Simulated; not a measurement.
# Charge state −1 of Si_C in C (Fd-3m), part 2 of 2

One charge state (−1) of a substitutional impurity in C (Fd-3m), run in a cell of 128 host atoms with 1 C taken out and 1 Si put in.

Plane-wave PAW DFT, PBEsol; relaxation and single points of a defect supercell at fixed charge in a uniform background.

So far: Starting point; Relaxation, PBEsol.

## Step 3: Single point on the relaxed structure

Level of this step: plane-wave PAW DFT, PBEsol; single point of a charged defect supercell on the structure relaxed with PBEsol; PAW set soft_1.

The relaxed structure is kept and the sampling changed to a 2×2×2 shifted mesh. This run also reports how far each state near the gap is spread, and the spin density at the nuclei.

The sampling is now a 2×2×2 shifted mesh.

qm1_M1.point/input.yaml

```yaml
crystal:
  checkpoint: "../qm1_M1.relax.run"
  host: checkpoint
total_charge: -1
basis:
  ecutwfc: 420
  xc_grid: 2
hamiltonian:
  xc: pbesol
  pseudopotentials: { kind: paw, paw: { folder: soft_1 }, xc_functional: pbe }
kpoints:
  mp_grid: { grid: [2, 2, 2], shift: [0.5, 0.5, 0.5] }
magnetization:
  spin_polarized: true
  initial_magnetization: 1
  spin_locking: { lock_magnetization: hard }
scf:
  occupations: { method: fermi_dirac, width: 0.01 }
  max_iter: 60
output:
  forces: true
  eigenvalues: true
  charged_corrections:
    epsilon: 5.87
    static_epsilon: 5.87
    defect_position: [0.5, 0.5, 0.5]
  eigenstates: { localisation: true }
  populations: true
  efg: {}
  band_densities: [{ bands: [v1, v1] }, { bands: [c1, c1] }]
  write_density: true
  write_potential: true
  volumetric_format: npy
checkpoint:
  read: "../qm1_M1.relax.run"
  write: "../qm1_M1.point.run"
  compress: false
  write_wavefunctions: false
  write_every: 100000
```

Launch:

```console
$ dft run input.yaml --threads 4 --pin off --max-ram 7536MiB --backend cpu --events-out ev --progress --plain --runs-dir out
```

Numbers of over 12 decimals in the logs are rounded to 6 here.

The program printed:

```text
[...]
crystal.checkpoint: the structure is that of <dir>, a `relax` run, at its step 11: its result, under pbesol at a charge of -1 e; 128 atoms read, 0 with a starting moment; crystal.structure_sha256 for this input is
[...]
Crystal: 128 atoms, lattice volume = 718.100 Å³
Basis set: ecut = 420 eV, 14163 PW (Γ), exchange–correlation on 144×144×144 points (8 copies of the dense FFT grid, shifted against one another)
Bands: 385, of which v1, the nominal top of the filled ones, is band 257 counted from 1 (256 counted from 0)
Symmetry: 1 space group operations
[...]
k-points: 4 of 8 (time reversal used)
[...]
Starting moments: Σ|m| = 1 μB on 128 of 128 sites; this step starts from the density that it was given
[...]
iter 1 solved again at ethr=8.28e-6 eV; its pass at ethr=3.10e-3 eV (dr2=4.25e-2 eV) is discarded
[...]
SCF iter   8: F=-31926.071419 eV  HF=-31926.071419 eV  |F-HF|=7.28e-12  |Δ(HF+E_count)|=  2.47e-10  Δρ=7.95e-8 (↑7.49e-8 ↓7.95e-8)  dr2=1.19e-10  dr2_m=3.76e-12  M=1.000 μB ∫|m|=1.000 μB  ethr=1.00e-12  ⟨swp⟩=4.8  Hψ=12960  notcnv=0
SCF 1 converged in 8 iterations: F = -31926.071419 eV  dr2 = 1.19e-10
[...]
SCF converged after 8 iterations
Stability checked in part: among states of this total moment the steps that led to this state did not find it unstable. No probe was made; neither looks for a lower state of another moment (fixed_total_moment; see scf.lower_state_search)
an eigenvalue changed by more than its tolerance at an iteration that met the thresholds in force, so the SCF went on 1 time: the last check was not made
the last check of whether an eigenvalue changes by more than its tolerance under the output density was not made (no_room)
Magnetization: 1.0000 μB (257.0000 up, 256.0000 down)
Absolute magnetization: 1.0002 μB (∫|ρ↑−ρ↓|, with the PAW one-centre terms)
[...]
Per-site moments (μB) at R_I (Å): [(0.00220627, 0.634311), (0.0024775, 0.634000), (0.00251943, 0.633489), [... 125 left out ...]
Free energy (F): -31926.071419 eV
[...]
Internal energy: -31926.066590 eV  (E = F + TS)
E sigma→0 (E₀):  -31926.069005 eV
Entropy (-TS):   -0.004829 eV (-0.038 meV/atom)
Fermi energy:    17.930184 (↑ 17.953033, ↓ 15.706988) eV
[...]
--- Forces (eV/Å), atoms counted from 1 ---
  atom   1  C     -0.05264595     0.08505338    -0.04704982
  atom   2  C     -0.01599438    -0.00070774    -0.01439464
  [... 51 atoms left out ...]
  atom  54  C      0.01267324    -0.07221685     0.01119084
  atom  55  C      0.18638463     0.03949556     0.06768719
  [... 22 atoms left out ...]
  atom  78  C     -0.05375783    -0.05456116    -0.04976138
  [... 5 atoms left out ...]
  atom  84  C      0.02257957    -0.07304600     0.01306129
  atom  85  Si    -0.06196045     0.18496438    -0.05722838
  atom  86  C     -0.03948938    -0.03427631    -0.03887622
  atom  87  C     -0.00331906    -0.00500704    -0.01962963
  [... 5 atoms left out ...]
  atom  93  C      0.13024417     0.03876513     0.11298113
  [... 21 atoms left out ...]
  atom 115  C      0.08469151     0.05964753     0.18765867
  [... 1 atom left out ...]
  atom 117  C     -0.02332491    -0.02362353     0.00576500
  [... 11 atoms left out ...]
  max |Σ_I F_I| component: 1.80e-6 eV/Å
--- PAW observables at the nuclei: V_zz in 10²¹ V/m², potentials from the cell's mean, atoms counted from 1 ---
  [... 106 lines on atoms farther from the defect left out ...]
  atom  54  C  V_zz =    -3.358965   η = 0.0099   by run symmetry: allowed
            electrostatic potential = -420.743641 V   contact ρ = 859.881599 e/Å³   contact ρ_s (e/Å³): all electrons +0.093717, valence +0.091636
  atom  55  C  V_zz =    -0.325601   η = 0.2824   by run symmetry: allowed
[...]
atom  78  C  V_zz =    -3.370076   η = 0.0104   by run symmetry: allowed
[...]
atom  84  C  V_zz =    -3.359511   η = 0.0122   by run symmetry: allowed
[...]
atom  85  Si V_zz =    +0.159889   η = 0.7082   by run symmetry: allowed
[...]
atom  86  C  V_zz =    -3.363210   η = 0.0008   by run symmetry: allowed
[...]
atom  87  C  V_zz =    -0.322369   η = 0.2463   by run symmetry: allowed
[...]
atom  93  C  V_zz =    -0.315383   η = 0.2717   by run symmetry: allowed
[...]
atom 115  C  V_zz =    -0.330279   η = 0.2953   by run symmetry: allowed
[...]
atom 117  C  V_zz =    -0.323349   η = 0.2430   by run symmetry: allowed
[...]
--- Charged-cell corrections in eV (Makov–Payne, q = -1.000 e, ε = 5.870) ---
[...]
E_corr1          = +0.395605  (monopole, q²α_M/2εL)
[...]
--- Band table (eV; the first three rows and the last of 8) ---
[...]
[... further k-points left out ...]
--- Löwdin populations: 128 sites ---
  site symbol       q [e]    m [muB]
     0      C      3.9939     0.0059
     1      C      3.9945     0.0060
  [... 51 atoms left out ...]
    53      C      4.2721     0.0058
    54      C      3.9900     0.0083
  [... 22 atoms left out ...]
    77      C      4.2719     0.0059
  [... 5 atoms left out ...]
    83      C      4.2721     0.0058
    84     Si      2.8765     0.0299
    85      C      4.2714     0.0055
    86      C      3.9895     0.0074
  [... 5 atoms left out ...]
    92      C      3.9903     0.0076
  [... 21 atoms left out ...]
   114      C      3.9899     0.0083
  [... 1 atom left out ...]
   116      C      3.9895     0.0074
  [... 11 atoms left out ...]
  spilling = 0.003465 (of n_electrons = 513.000000)
--- Band densities, each state counted as filled ---
  window                                       electrons  max residual (eV)  cut levels
  bands: [v1, v1]                    1.000000 + 1.000000             1.1e-4           0
  bands: [c1, c1]                    1.000000 + 1.000000             7.1e-5           0
```

Wall time 5.3 min (4 threads of Arm Neoverse V1, shared host); peak memory 5.5 GiB.

Under PBEsol at a 2×2×2 shifted mesh the largest force component on this structure is 0.34 eV/Å, so it isn't at rest in these settings.

From eigenstates.tsv, first k-point; energies on the run's zero. The participation number counts the atoms that a state is spread over, of 128; bands count from 0.

```csv
spin,band,energy (eV),occupation,participation,largest share on,share
down,250,12.394,1.00,57.6,C86,0.09
down,251,12.594,1.00,56.0,C54,0.07
down,252,12.597,1.00,54.6,C78,0.09
down,253,13.035,1.00,81.2,C86,0.06
down,254,13.508,1.00,101.6,C54,0.03
down,255,13.511,1.00,101.2,C78,0.04
down,256,18.068,0.00,114.4,Si85,0.02
down,257,18.131,0.00,114.8,Si85,0.02
down,258,18.153,0.00,122.4,C93,0.01
down,259,18.157,0.00,122.4,Si85,0.02
down,260,18.161,0.00,122.8,Si85,0.01
up,250,12.383,1.00,57.6,C86,0.09
up,251,12.583,1.00,56.2,C54,0.07
up,252,12.586,1.00,54.9,C78,0.09
up,253,13.024,1.00,81.5,C86,0.06
up,254,13.498,1.00,101.9,C54,0.03
up,255,13.501,1.00,101.5,C78,0.04
up,256,18.043,0.00,113.9,Si85,0.02
up,257,18.105,0.00,114.4,Si85,0.02
up,258,18.134,0.00,118.2,Si85,0.02
up,259,18.136,0.00,122.9,C93,0.01
up,260,18.143,0.00,122.3,C87,0.01
```

Löwdin populations of the atoms near the centre, and their excess over far atoms of the same element, which can also hold differences between inequivalent host sites (the log counts sites from 0):

```csv
atom,distance from the centre (Å),electrons,excess
Si85,0.01,2.876,-
C78,1.72,4.272,0.277
C86,1.72,4.271,0.277
C54,1.73,4.272,0.278
C84,1.73,4.272,0.278
C93,2.55,3.990,-0.004
C87,2.55,3.989,-0.005
C55,2.55,3.990,-0.004
```

The atoms' spheres hold 0.36 of the 1 μB, none over 0.01 μB.

Contact couplings A = (2/3) μ0 ge μB gN μN ρs / (2S h), for each element's most abundant magnetic isotope:

```csv
atom,isotope,distance from the centre (Å),contact spin density (e/Å³),A (MHz)
C43,13C,6.15,0.124,20.7
C52,13C,2.95,0.118,19.6
C46,13C,2.95,0.113,18.8
C76,13C,2.95,0.112,18.7
C29,13C,4.36,0.109,18.2
C89,13C,4.36,0.109,18.1
C103,13C,4.36,0.109,18.1
C119,13C,4.36,0.105,17.5
C116,13C,2.95,0.104,17.4
C56,13C,2.95,0.104,17.4
```

Electrostatic potential energy in the ac plane at fractional y = 0.500, through the centre, with atoms of C and Si within 0.45 Å of it. With pseudopotentials it is smooth inside the atoms' cores, unlike the true potential.

Values in eV, 13 rows by 16 columns, each cell a mean:
```
-24   2  13  -1 -24   2  13  -1 -24   1  13  -1 -24   1  13  -1
  3  -3  11  11   3  -3  11  11   3  -4  11  12   3  -3  11  12
-14  -6   1 -23 -14  -6   2 -21 -17  -7   2 -20 -14  -7   1 -21
-33   1  11 -12 -32   4  12  -8 -32   0  12 -11 -33   0  12 -11
  2   3  13  12   1   5  12  11   5   1  12  12   3   2  12  12
 -6 -12   1 -11  -6  -3   1 -14  -6  -4   2  -9  -7 -12   1 -10
-37   1   8 -24 -35   4   6 -12  -8  -6  10 -18 -38  -1   9 -21
 -2   4  13  11  -2   6  13   6  -7  -1  12  11  -1   4  13  11
  0 -12   4   1   0 -12   5   3   4  -4   7   3   1 -12   4   1
-34   0   6 -27 -33   1   6 -26 -32  -2   4 -25 -33   0   6 -27
-12   3  13   7 -12   4  13   5 -15   2  13   6 -15   2  13   7
  2  -9   8   8   2  -9   8   8   2  -9   8   9   3  -8   8   8
-24  -2   2 -27 -25  -2   3 -27 -24  -3   3 -27 -24  -3   2 -27
```
Columns run along a (10.1 Å; values clipped at the 3rd and 97th percentile), rows up along c (10.1 Å). Atoms in or near the plane, at fractional coordinates: C at (0.00, 0.00), C at (0.00, 0.25), C at (0.00, 0.50), C at (0.00, 0.75), C at (0.25, 0.00), C at (0.25, 0.25), C at (0.24, 0.50), C at (0.24, 0.75), C at (0.50, 0.00), C at (0.50, 0.24), Si at (0.50, 0.50), C at (0.50, 0.75), C at (0.75, 0.00), C at (0.75, 0.24) and more.

Valence density in the ac plane at fractional y = 0.500, through the centre, with atoms of C and Si within 0.45 Å of it. It is the smooth field of the valence electrons, not physical close to the nuclei.

Values in e/Å³, 13 rows by 16 columns, each cell a mean:
```
1.5 0.8 0.3 0.8 1.5 0.8 0.3 0.8 1.5 0.8 0.3 0.8 1.5 0.8 0.3 0.8
0.9 1.0 0.5 0.4 0.9 1.0 0.5 0.4 0.9 1.0 0.5 0.4 0.9 1.0 0.5 0.4
1.4 1.1 1.1 1.4 1.4 1.1 1.1 1.4 1.5 1.1 1.1 1.4 1.4 1.1 1.1 1.4
1.6 0.8 0.4 1.1 1.6 0.7 0.4 1.0 1.6 0.9 0.4 1.0 1.6 0.8 0.4 1.0
1.0 0.9 0.3 0.4 1.0 0.8 0.3 0.3 0.9 1.0 0.4 0.3 1.0 0.9 0.3 0.3
1.2 1.2 1.1 1.2 1.2 1.1 0.8 0.4 0.7 1.1 1.0 1.1 1.2 1.2 1.1 1.1
1.7 0.9 0.7 1.4 1.6 0.8 0.5 0.3 0.3 0.5 0.5 1.2 1.6 1.0 0.6 1.3
1.1 0.8 0.3 0.4 1.1 0.8 0.2 0.3 0.6 0.6 0.2 0.4 1.1 0.9 0.3 0.4
1.0 1.2 0.9 0.8 1.0 1.1 0.8 0.7 0.9 1.1 0.8 0.7 1.0 1.1 0.9 0.8
1.6 1.0 0.8 1.5 1.6 0.9 0.8 1.5 1.6 1.0 0.9 1.5 1.6 1.0 0.8 1.5
1.4 0.8 0.2 0.5 1.3 0.8 0.2 0.6 1.4 0.9 0.3 0.6 1.4 0.9 0.2 0.5
0.9 1.1 0.6 0.5 0.9 1.1 0.6 0.5 0.9 1.1 0.6 0.5 0.9 1.1 0.7 0.5
1.5 1.0 1.0 1.5 1.5 1.0 1.0 1.5 1.6 1.1 1.0 1.5 1.5 1.1 1.1 1.5
```
Columns run along a (10.1 Å), rows up along c (10.1 Å). Atoms in or near the plane, at fractional coordinates: C at (0.00, 0.00), C at (0.00, 0.25), C at (0.00, 0.50), C at (0.00, 0.75), C at (0.25, 0.00), C at (0.25, 0.25), C at (0.24, 0.50), C at (0.24, 0.75), C at (0.50, 0.00), C at (0.50, 0.24), Si at (0.50, 0.50), C at (0.50, 0.75), C at (0.75, 0.00), C at (0.75, 0.24) and more.

From the caveats of place-levels on the PBEsol run of this state at a 2×2×2 shifted mesh, each cut to its opening words:

- charge −1 (1 μB): it parts from the run at its places by a charge that spreads by about 3.2 Å along one vector (1.4 Å or more is wide), by its potential at epsilon 5.87, taken [...]
- charge −1 (1 μB): a band-filling correction moves a carrier to the host's band edge, which changes its energy by -0.513 eV
- charge −1 (1 μB): its moments are held at its close (magnetization.spin_locking), by a field of 0.023 eV a Bohr magneton, and its energy and levels are of the state that this [...]

## Step 4: Results

```yaml
charge: −1
total_moment: 1.00 μB, locked in the input
energy_gained_in_the_first_finished_relaxation_of_this_state_as_set_up: 10.90 eV, from the randomly displaced start
largest_displacement_from_the_ideal_sites: 0.19 Å
neighbours_of_si85: C 1.72, C 1.72, C 1.73, C 1.73, C 2.55, C 2.55, C 2.55, C 2.56, C 2.56, C 2.56, C 2.56, C 2.56, C 2.56, C 2.56 Å
move_of_si85_off_its_site: 0.01 Å
states_at_the_filling_edge: filled in part
```

At charge −1 the cell relaxes by 10.90 eV from its start (a figure that depends in part on that start) in its first finished relaxation; after the last one (PBEsol) atoms stand up to 0.19 Å from the ideal sites. place-levels (PBEsol) holds charge −1 at 1 μB, and puts (0/−1) at 4.03 eV (with band filling) above the valence top, with a gap of 4.02 eV. The energy fell by 10.903 eV from the randomly displaced start; against the sites as typed, C84 ends farthest off, by 0.19 Å. Against a neutral run at the same places, place-levels reads the difference in charge as wide (3.25 Å where it is widest against the cell, wide from 1.42 Å); the carrier so read can be that of either run. Under PBEsol at a 2×2×2 shifted mesh, some levels at the filling edge are filled in part, under a smearing of 0.01 eV. Under PBEsol at a 2×2×2 shifted mesh, the place-levels run that reads this state adds a band-filling term of -0.51 eV, which it does where it finds carriers beyond a band edge of the host. Under PBEsol the spin or a carrier reads as spread out; as far as it is, those hyperfine couplings shrink as the cell grows and aren't those of a centre alone. Limits: PBEsol makes the gap too small and tends to spread out bound carriers; force components of up to 0.34 eV/Å remain in a run at the final settings.

[Logs are printed without paths, hosts, clocks, repeated set-up lines and the standing remarks that a program may print on its own settings, such as how far it seeks lower states.]

[Hosts, paths, dates, database ids (printed as entryN), source tags and the programs' standing remarks are cut or masked in the printed files.]

[A defect's name tells the site on which it was built; relaxed atoms can leave that site.]

[For some hosts the program warned that the k-mesh of the response run may be too coarse for force constants and the static dielectric constant; such warnings are not shown here.]
